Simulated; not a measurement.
# Bands by layer and vacuum level of the (111) face of CsCl-type SrCd (slab Sr6Cd5), part 2 of 2

How far below the vacuum do the levels of the (111) face of CsCl-type SrCd (slab Sr6Cd5) lie, and where along the normal do they sit?

DFT, PBEsol, plane-wave PAW, default files, scalar-relativistic (the session's first sound run).

So far. Step 2 (Layer-resolved bands, DOS and potential): The largest force component on a free atom is 0.008 eV/Å, so the atoms are at rest for these settings too. At the Fermi level the DOS is 9.23 states/eV a cell. Step 3 (With spin–orbit coupling): Of the bands kept, 4 cross the Fermi level on this path (spinor bands, one electron each).

### 4. Density and potential on the grid

This step: DFT, PBEsol, plane-wave PAW, default files, scalar-relativistic.

The density, the localisation function and the potential are written on the grid, to look at the bonding.

Contents of input.yaml:

```yaml
crystal:
  lattice:
    - [5.6610968902, 0.0, 0.0]
    - [2.8305484451, 4.9026537202, 0.0]
    - [0.0, 0.0, 24.5556656378]
  atoms:
    - { symbol: Sr, position: [0.3333333333, 0.3333333333, 0.7333059774] }
    - { symbol: Cd, position: [0.6666666667, 0.6666666667, 0.6846006346] }
    - { symbol: Sr, position: [0.0, 0.0, 0.6388874948] }
    - { symbol: Cd, position: [0.3333333333, 0.3333333333, 0.5955255828] }
    - { symbol: Sr, position: [0.6666666667, 0.6666666667, 0.547059061] }
    - { symbol: Cd, position: [0.0, 0.0, 0.5] }
    - { symbol: Sr, position: [0.3333333333, 0.3333333333, 0.452940939] }
    - { symbol: Cd, position: [0.6666666667, 0.6666666667, 0.4044744172] }
    - { symbol: Sr, position: [0.0, 0.0, 0.3611125052] }
    - { symbol: Cd, position: [0.3333333333, 0.3333333333, 0.3153993654] }
    - { symbol: Sr, position: [0.6666666667, 0.6666666667, 0.2666940226] }
kpoints:
  mp_grid: { grid: [12, 12, 1] }
scf:
  occupations: { method: fermi_dirac, width: 0.05 }
  n_extra_bands: 10
hamiltonian:
  xc: pbesol
  pseudopotentials: { kind: paw }
output:
  forces: true
  write_density: true
  write_potential: true
  elf: true
  volumetric_format: npy
```

The run is started by

```bash
dft run input.yaml --threads 8 --pin off --max-ram 20480MiB --backend cpu --events-out ev --progress --plain --runs-dir out
```

Run time: 15 s. Hardware: 8 threads of Arm Neoverse V1, shared host; peak memory 2.9 GiB; 2 min of CPU time.

Numbers from this step:

| Item | Value |
| --- | --- |
| free energy | -61875.2540 eV |
| energy at zero smearing | -61875.2156 eV |
| smearing term TS | 0.07680 eV |
| Fermi energy | 3.613 eV |

Valence density in the ca plane at fractional y = 0.333, with atoms of Sr and Cd within 0.2 Å of it. It is the smooth field of the valence electrons, not physical close to the nuclei.

Values in e/Å³, 8 rows by 16 columns, each cell a mean:
```
 0  0  0  0  0  0  0  0  0  0  0  0  0  0  0  0
 0  0  0  0  0  0  0  0  0  0  0  0  0  0  0  0
 0  0  0  0  0  0  0  0  0  0  0  0  0  0  0  0
 0  0  0  0  0  0  0  0  0  0  0  0  0  0  0  0
 0  0  0  0  0  0  0  6  3  0  1  2  0  0  7  2
 0  0  0  0  0  0  0 11  6  0  1  2  0  0 12  4
 0  0  0  0  0  0  0  1  1  0  0  1  0  0  1  0
 0  0  0  0  0  0  0  0  0  0  0  0  0  0  0  0
```
Columns run along c (16.0 Å, from fractional 0.00 to 0.65 of the cell), rows up along a (5.7 Å). Atoms in or near the plane, at fractional coordinates: Cd at (0.60, 0.33), Sr at (0.45, 0.33), Cd at (0.32, 0.33).

ELF in the ca plane at fractional y = 0.333, with atoms of Sr and Cd within 0.2 Å of it. It is the smooth field of the valence electrons, not physical close to the nuclei.

Ten even steps from '0' (0.00) to '9' (0.85), each cell a mean:
```
00000000000122111112232222234444433221122211
00000000001111110001111111233444433211111111
00000000001111100000111111233444433211000001
00000000000111111111222111233444433211111111
00000000000122221223343222333333333322223222
00000000000122333344444333321111122333333333
00000000000112344443333333211233101343332233
00000000000112344432343233203799720233234323
00000000000012344323576422117988961132357642
00000000000012334324798532129823982132479842
00000000000012334324687422128955971132468742
00000000000012344333454323115999941233345432
00000000000112344433232233201466411243223223
00000000000112334444433333321011012334333333
00000000000122222234444333333222233333333333
```
Columns run along c (16.0 Å, from fractional 0.00 to 0.65 of the cell), rows up along a (5.7 Å). Atoms in or near the plane, at fractional coordinates: Cd at (0.60, 0.33), Sr at (0.45, 0.33), Cd at (0.32, 0.33).

Electrostatic potential energy in the ca plane at fractional y = 0.333, with atoms of Sr and Cd within 0.2 Å of it. With pseudopotentials it is smooth inside the atoms' cores, unlike the true potential.

Ten even steps from '0' (-28 eV) to '9' (7 eV), each cell a mean:
```
99999999999999999999999999999999999999999999
99999999999999999989999999999999999999999999
99999999999999999889999999999999999999999999
99999999999999999999999999999999999999999999
99999999999999999999999999999999999999999999
99999999999999999999999999999999999999999999
99999999999999999999888999998777889999988899
99999999999999999997544789987422578999754579
99999999999999999984211479974000058998421147
99999999999999999973000268872000047997300026
99999999999999999973100379873000048997310137
99999999999999999986323589986200268998632358
99999999999999999998767899998655789999876789
99999999999999999999999999999888899999999999
99999999999999999999999999999999999999999999
```
Columns run along c (16.0 Å, from fractional 0.00 to 0.65 of the cell; values clipped at the 3rd and 97th percentile), rows up along a (5.7 Å). Atoms in or near the plane, at fractional coordinates: Cd at (0.60, 0.33), Sr at (0.45, 0.33), Cd at (0.32, 0.33).

### 5. Maps in the surface zone

Analysers record intensity over the zone at fixed energy, so the same weights are taken on a square grid of wave vectors.

Edit input.yaml of step 4 so:

```diff
@@ -21,3 +21,3 @@
   occupations: { method: fermi_dirac, width: 0.05 }
-  n_extra_bands: 10
+  n_extra_bands: 22
 hamiltonian:
@@ -27,5 +27,20 @@
   forces: true
-  write_density: true
   write_potential: true
-  elf: true
-  volumetric_format: npy
+  volumetric_format: []
+  eigenstates:
+    kpoints:
+      - [0.2837117, 0.021532, 0.0]
+      - [0.3553405, 0.0573464, 0.0]
+      - [0.4269694, 0.0931608, 0.0]
+      - [0.4985982, 0.1289752, 0.0]
+      - [-0.429773, 0.1647897, 0.0]
+      - [-0.3581441, 0.2006041, 0.0]
+      # [... 113 more points ...]
+      - [-0.0716288, -0.0358144, 0.0]
+      - [0.0, 0.0, 0.0]
+    e_range: [-3.0, 1.5]
+    unfold:
+      supercell_matrix: [[1, 0, 0], [0, 1, 0], [0, 0, 1]]
+      layers:
+        axis: 3
+        edges: [0.103798, 0.382793, 0.3839, 0.6161, 0.617206, 0.896201]
```

The job ended after 1.7 min (8 threads; peak memory 5 GiB).

A(k, E = +0.00 eV), top over kx and ky. Zero: Fermi level; centre [0, 0, 0]; axes [1, 0, 0], [0, 1, 0].

Ten even steps from '0' (0.26 eV⁻¹) to '9' (2.72 eV⁻¹):
```
447300344898443003744
454400012696210004454
433400001565100004334
454300012696210003454
457301344888443103754
479553445454544355974
877677844444448776778
434597444525444795434
300365452212254563003
000345431323134543000
000433462252264334000
000345431323134543000
300365452212254563003
434597444525444795434
877677844444448776778
479553445454544355974
457301344888443103754
454300012696210003454
433400001565100004334
454400012696210004454
447300344898443003744
```
Columns: kx (Å⁻¹) from -0.795 to 0.795; rows upwards: ky (Å⁻¹) from -0.795 to 0.795.

A(k, E = -0.50 eV), top over kx and ky. Zero: Fermi level; centre [0, 0, 0]; axes [1, 0, 0], [0, 1, 0].

Values in eV⁻¹, 12 rows by 16 columns, each cell a mean:
```
1.67 1.26 1.02 0.88 0.96 0.78 0.81 0.99 0.99 0.81 0.78 0.96 0.88 1.02 1.26 1.67
1.78 1.67 1.09 0.85 1.20 1.17 0.76 0.93 0.93 0.76 1.17 1.20 0.85 1.09 1.67 1.78
1.60 1.19 0.98 0.94 0.95 0.92 0.97 1.05 1.05 0.97 0.92 0.95 0.94 0.98 1.19 1.60
1.25 0.96 0.70 0.97 0.91 1.62 1.65 1.66 1.66 1.65 1.62 0.91 0.97 0.70 0.96 1.25
0.89 1.01 0.95 1.03 1.38 1.83 1.87 1.83 1.83 1.87 1.83 1.38 1.03 0.95 1.01 0.89
0.86 1.06 0.97 1.38 1.69 1.96 1.60 1.18 1.18 1.60 1.96 1.69 1.38 0.97 1.06 0.86
0.86 1.06 0.97 1.38 1.69 1.96 1.60 1.18 1.18 1.60 1.96 1.69 1.38 0.97 1.06 0.86
0.89 1.01 0.95 1.03 1.38 1.83 1.87 1.83 1.83 1.87 1.83 1.38 1.03 0.95 1.01 0.89
1.25 0.96 0.70 0.97 0.91 1.62 1.65 1.66 1.66 1.65 1.62 0.91 0.97 0.70 0.96 1.25
1.60 1.19 0.98 0.94 0.95 0.92 0.97 1.05 1.05 0.97 0.92 0.95 0.94 0.98 1.19 1.60
1.78 1.67 1.09 0.85 1.20 1.17 0.76 0.93 0.93 0.76 1.17 1.20 0.85 1.09 1.67 1.78
1.67 1.26 1.02 0.88 0.96 0.78 0.81 0.99 0.99 0.81 0.78 0.96 0.88 1.02 1.26 1.67
```
Columns: kx (Å⁻¹) from -0.795 to 0.795; rows upwards: ky (Å⁻¹) from -0.795 to 0.795.

Levels are drawn here with a half width of 0.1 eV, so heights of A(k,E) don't compare between steps with other widths.

In the map at +0.00 eV the intensity peaks 0.56 Å⁻¹ from the map's centre (the map runs past the first zone), and 77 % of the points pass 30 % of that peak; the grid step of 0.08 Å⁻¹ is coarse against sharp contours.

### 6. Results

```yaml
work_function: 2.48 eV
states_held_at_the_top: 2.91 eV at M (47 % on each face); 2.95 eV at M (48 % on each face)
cd_4d_centre_of_the_filled_part_above_minus_10_ev_from_the_plotted_curve_middle: -8.48 eV
```

The Fermi level of the (111) face of CsCl-type SrCd (slab Sr6Cd5) lies 2.48 eV below the vacuum. 2 levels of weight over 0.3 between −3.0 and 3.0 eV at the labelled points keep to the outer layers (over 36 % in the top region, under 6 % in the middle), as surface states do; of these the nearest to the zero is at 2.91 eV (M), an empty state that only inverse or two-photon photoemission would see. At 21.2 eV the valence spectrum has its highest listed peak within 10.8 eV at 8.4 eV (Cd 4d). At 1486.7 eV the valence spectrum has its highest listed peak within 13 eV at 8.4 eV (Cd 4d). The shell named is the one with most of the intensity, cross sections included, not always the one with most states there. With spin-orbit coupling on, the work function stays within 0.02 eV. Semilocal functionals put filled localised shells such as Cd 4d too near the top of the filled states. Small or evenly spaced maxima in the DOS and spectra can be ripples of the k-mesh or the slab's few quantum-well levels. The slab's own atoms span 11.5 Å, so bulk bands appear as a few quantum-well levels, and states of the two faces can mix.

[Logs are printed without paths, hosts, clocks, repeated set-up lines and the standing remarks that a program may print on its own settings, such as how far it seeks lower states.]

[Hosts, paths, dates, database ids (printed as entryN), source tags and the programs' standing remarks are cut or masked in the printed files.]

[Maps of the electrostatic potential energy from the program leave out the sawtooth potential of an applied field or a dipole correction, so their vacuum need not be flat; work functions include it.]
